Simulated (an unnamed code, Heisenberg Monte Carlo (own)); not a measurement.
## MoPO5: checking a spin model with pencil and paper

Given the computed couplings of MoPO5, work out by hand what they imply, and check the program's own numbers.

Main program and level: unnamed code; PBE with U = 2 eV on Mo d; plane-wave spin-polarised DFT, collinear, default PAW files, exchange couplings from one run's states.

**What experiment says.**

“J1-J2 square lattice antiferromagnetism in the orbitally quenched insulator MoOPO4” (2017, arxiv:1705.06433) reports for MoOPO4, tetragonal, by neutron diffraction (single crystal): ordering temperature (Neel temperature from (100) magnetic Bragg intensity) 16.17 ± 0.06 K [from power-law fit of Bragg intensity].

**1. The structure**

Symmetry: P4/n, No. 85, tetragonal system. Conventional cell: a = 6.206 Å, b = 6.206 Å, c = 4.214 Å, α = 90.00°, β = 90.00°, γ = 90.00°. Mo has 5 O at 1.68 to 1.98 Å nearest. Nearest to P lie 4 O at 1.53 Å. O has 1 P at 1.53 Å and 1 Mo at 1.98 Å nearest. Nearest to O lie 1 Mo at 1.68 Å. Farther neighbours and most contacts between anions are not listed.

**2. What the run gave**

input.yaml

```yaml
crystal:
  lattice:
    - [6.20613052, 0.0, 0.0]
    - [0.0, 6.20613052, 0.0]
    - [0.0, 0.0, 4.21419894]
  atoms:
    - { symbol: Mo, position: [0.0, 0.5, 0.80537264], spin: 0.4 }
    - { symbol: Mo, position: [0.5, 0.0, 0.19462736], spin: -0.4 }
    - { symbol: P, position: [0.5, 0.5, 0.5] }
    - { symbol: P, position: [0.0, 0.0, 0.5] }
    - { symbol: O, position: [0.69291318, 0.55586234, 0.70942399] }
    - { symbol: O, position: [0.05586234, 0.80708682, 0.70942399] }
    - { symbol: O, position: [0.94413766, 0.19291318, 0.70942399] }
    - { symbol: O, position: [0.30708682, 0.44413766, 0.70942399] }
    - { symbol: O, position: [0.5, 0.0, 0.79686134] }
    - { symbol: O, position: [0.0, 0.5, 0.20313866] }
    - { symbol: O, position: [0.19291318, 0.05586234, 0.29057601] }
    - { symbol: O, position: [0.55586234, 0.30708682, 0.29057601] }
    - { symbol: O, position: [0.44413766, 0.69291318, 0.29057601] }
    - { symbol: O, position: [0.80708682, 0.94413766, 0.29057601] }
magnetization:
  spin_polarized: true
kpoints:
  mp_grid: { grid: [6, 6, 6] }
  band_path:
    path:
      - [0.0, 0.0, 0.0]
      - [0.0, 0.5, 0.0]
      - [0.5, 0.5, 0.0]
      - [0.0, 0.0, 0.0]
      - [0.0, 0.0, 0.5]
      - [0.0, 0.5, 0.5]
      - [0.5, 0.5, 0.5]
    npoints: 11
hamiltonian:
  xc: pbe
  hubbard:
    sites: [{ species: Mo, l: d, u_eff: 2.0, starting_ns: occupation_matrices }]
scf:
  occupations: { method: fermi_dirac, width: 0.1 }
  lower_state_search: "off"
output:
  write_bands: true
  eigenstates:
    nscf_kmesh: { grid: [6, 6, 8] }
    top_band: c73
    exchange_couplings: { magnetic: [{ species: Mo }] }
checkpoint:
  read: ground.run
```

The run is started by

```sh
dft run input.yaml --threads 4 --pin off --max-ram 15360MiB --backend cpu --events-out ev --progress --plain --runs-dir out
```

Numbers of over 12 decimals in the logs are rounded to 6 here.

What it wrote:

```text
[...]
k-point 0 ↑: bands = [... 45 lower, 5.3350, 5.3350, 5.9173, 7.5738, 9.8066, 9.8066, 9.8553, 10.1671, ... 11 higher]
  k-point 1 ↑: bands = [... 45 lower, 5.4630, 5.4838, 5.8774, 7.5652, 9.8608, 9.8959, 9.9213, 10.2710, ... 11 higher]
  k-point 2 ↑: bands = [... 45 lower, 5.7229, 5.7424, 5.7749, 7.5489, 9.8728, 10.1250, 10.1491, 10.5156, ... 11 higher]
  k-point 43 ↓: bands = [... 45 lower, 5.3795, 5.8973, 5.9389, 7.6762, 9.8544, 9.9546, 9.9546, 10.4342, ... 11 higher]
Occupation matrices written to <dir>
[key lines of the parts left out:]
SCF converged after 13 iterations
Magnetization: 0.0000 μB (49.0000 up, 49.0000 down)
Free energy (F): -17097.074982 eV
Fermi energy:    8.593883 eV
```

It took 18 min on 4 threads of Arm Neoverse V1, shared host; peak memory 2.9 GiB.

This run about the antiferromagnetic state, at constrained moments, gave the couplings below. The convention is E = −Σ J_ij e_i·e_j over ordered pairs of unit vectors, so every pair counts twice and J > 0 favours parallel moments. The Mo atoms that carry the moments see the same couplings, so one of them stands for all; s is +1 for neighbours whose moment is parallel in this state and −1 for opposed ones.

```csv
distance (Å),neighbours z,s,J (meV)
4.21,2,+1,0.00704
4.68,4,-1,-0.0443
5.09,4,-1,-0.163
6.21,4,+1,0.264
7.32,4,-1,-6e-05
7.50,8,+1,0.00632
8.08,4,-1,0.00037
8.43,2,+1,0
8.78,4,+1,-0.00955
9.74,8,+1,-0.00049
9.95,8,-1,-0.00065
10.14,4,-1,0.0003
10.14,4,-1,-0.0139
```

Shells beyond 10.14 Å are left out: from this cut on the running sum stays, over the next shells, within 2.5 % of the sum out to 11.8 Å, so closeness to the program's value is partly built in; the exercise shows the formula.

**3. The molecular field**

Replace the neighbours of one spin by their thermal mean, ⟨e_j⟩ = s_j m ẑ. Since each pair enters the energy twice, the spin feels E = −h e_z with h = 2 J₀ m and J₀ = Σ z s J. A classical unit vector in this field has m = L(h/k_BT), and the Langevin function starts as L(x) ≈ x/3. A solution with m ≠ 0 first appears where 2 J₀/(3 k_BT) = 1.

| distance (Å) | z × s × J | term (meV) | running J₀ (meV) | 2 J₀/3k_B (K) |
| --- | --- | --- | --- | --- |
| 4.21 | 2 × (+1) × (0.00704) | 0.0141 | 0.0141 | 0.109 |
| 4.68 | 4 × (-1) × (-0.0443) | 0.177 | 0.191 | 1.48 |
| 5.09 | 4 × (-1) × (-0.163) | 0.652 | 0.843 | 6.52 |
| 6.21 | 4 × (+1) × (0.264) | 1.06 | 1.90 | 14.7 |
| 7.32 | 4 × (-1) × (-6e-05) | 2.4e-4 | 1.90 | 14.7 |
| 7.50 | 8 × (+1) × (0.00632) | 0.0506 | 1.95 | 15.1 |
| 8.08 | 4 × (-1) × (0.00037) | -0.00148 | 1.95 | 15.1 |
| 8.43 | 2 × (+1) × (0) | 0 | 1.95 | 15.1 |
| 8.78 | 4 × (+1) × (-0.00955) | -0.0382 | 1.91 | 14.8 |
| 9.74 | 8 × (+1) × (-0.00049) | -0.00392 | 1.91 | 14.7 |
| 9.95 | 8 × (-1) × (-0.00065) | 0.0052 | 1.91 | 14.8 |
| 10.14 | 4 × (-1) × (0.0003) | -0.0012 | 1.91 | 14.8 |
| 10.14 | 4 × (-1) × (-0.0139) | 0.0556 | 1.97 | 15.2 |

With k_B = 0.08617 meV/K: T = 2 × 1.966 / (3 × 0.08617) = 15.2 K. The program, summing all shells, gives 15.2 K.

**4. Energies of other orders**

The energy of a collinear order is −Σ z s J a spin, with the signs s of that order. Summed by program over every pair out to 11.8 Å, against the free energies of self-consistent runs at a smearing of 0.1 eV (meV a magnetic atom, above «antiferro +−»; q in fractions of the reciprocal vectors of the smallest cell):

| typed order | from the couplings | self-consistent | largest moment (μB) |
| --- | --- | --- | --- |
| ferro ++ | 1.78 | 1.68 | 0.40 |

**5. Results**

```json
{
 "J₀ from the table": "1.97 meV",
 "mean-field temperature by hand": "15.2 K",
 "mean-field temperature of the program": "15.2 K"
}
```

The table gives J₀ = 1.97 meV and a mean-field temperature of 15.2 K, 0.11 % from the program's value. Summed by distance, the neighbours at 6.21 Å support the order most, with 1.06 meV. The couplings miss the energies of the other orders by up to 6 %; leaving out the last 1 Å of pairs moves the sums by under 0.01 meV. Fluctuations lower the estimate: 11.0 K by Tyablikov, 10.8 K by Monte Carlo (own code), smoothed heat-capacity peak and 11.9 K by its susceptibility peak, against 15.2 K in mean field. Possible causes of the miss against experiment: the U used is a customary value; the cell is not a measured one; classical spins order lower than quantum ones.

What this leaves open: The temperatures are classical; the common factor (S+1)/S = 3 would raise each of them, so which level comes nearest to experiment can rest on a cancellation. On simple test lattices, Monte Carlo cells of this size put the heat-capacity peak about 5 % under the transition. This exercise is set only for crystals whose listed pairs give the program's mean-field value within 4 %, so that agreement is no test of the method. Temperatures are for classical spins of fixed length. The cell is a computed entry of a database, at its computed volume; whether it is the phase that this substance takes at low temperature was not checked, so the results belong to this structure alone. The self-consistent state leaves out spin–orbit coupling, though moments sit on 4d or 5d atoms. The program's own search for lower states was off in the run that this rests on.

Calculation against experiment:

| quantity | measured | mean field, by hand | Tyablikov | Monte Carlo (own code), smoothed heat-capacity peak | its susceptibility peak |
| --- | --- | --- | --- | --- | --- |
| ordering temperature (K) | 16.17 | 15.2 (-5.9 %) | 11.0 (-32.1 %) | 10.8 (-33.0 %) | 11.9 (-26.3 %) |

Measured values from arxiv:1705.06433 (2017).

Verdict: For the ordering temperature, of the levels listed nearest comes mean field, by hand (-5.9 %, good agreement) and farthest Monte Carlo (own code), smoothed heat-capacity peak (-33.0 %, a clear miss). No cell relaxation is part of this session.

[Logs and program files are shortened in this print: banners, set-up blocks, solver, clock and traceback lines can be left out without a mark of their own.]

[Logs are printed without paths, hosts, clocks, repeated set-up lines and the standing remarks that a program may print on its own settings, such as how far it seeks lower states.]

[Hosts, paths, dates, database ids (printed as entryN), source tags and the programs' standing remarks are cut or masked in the printed files.]

[Where a cell is said to come from a database of computed structures, the database is the Materials Project.]
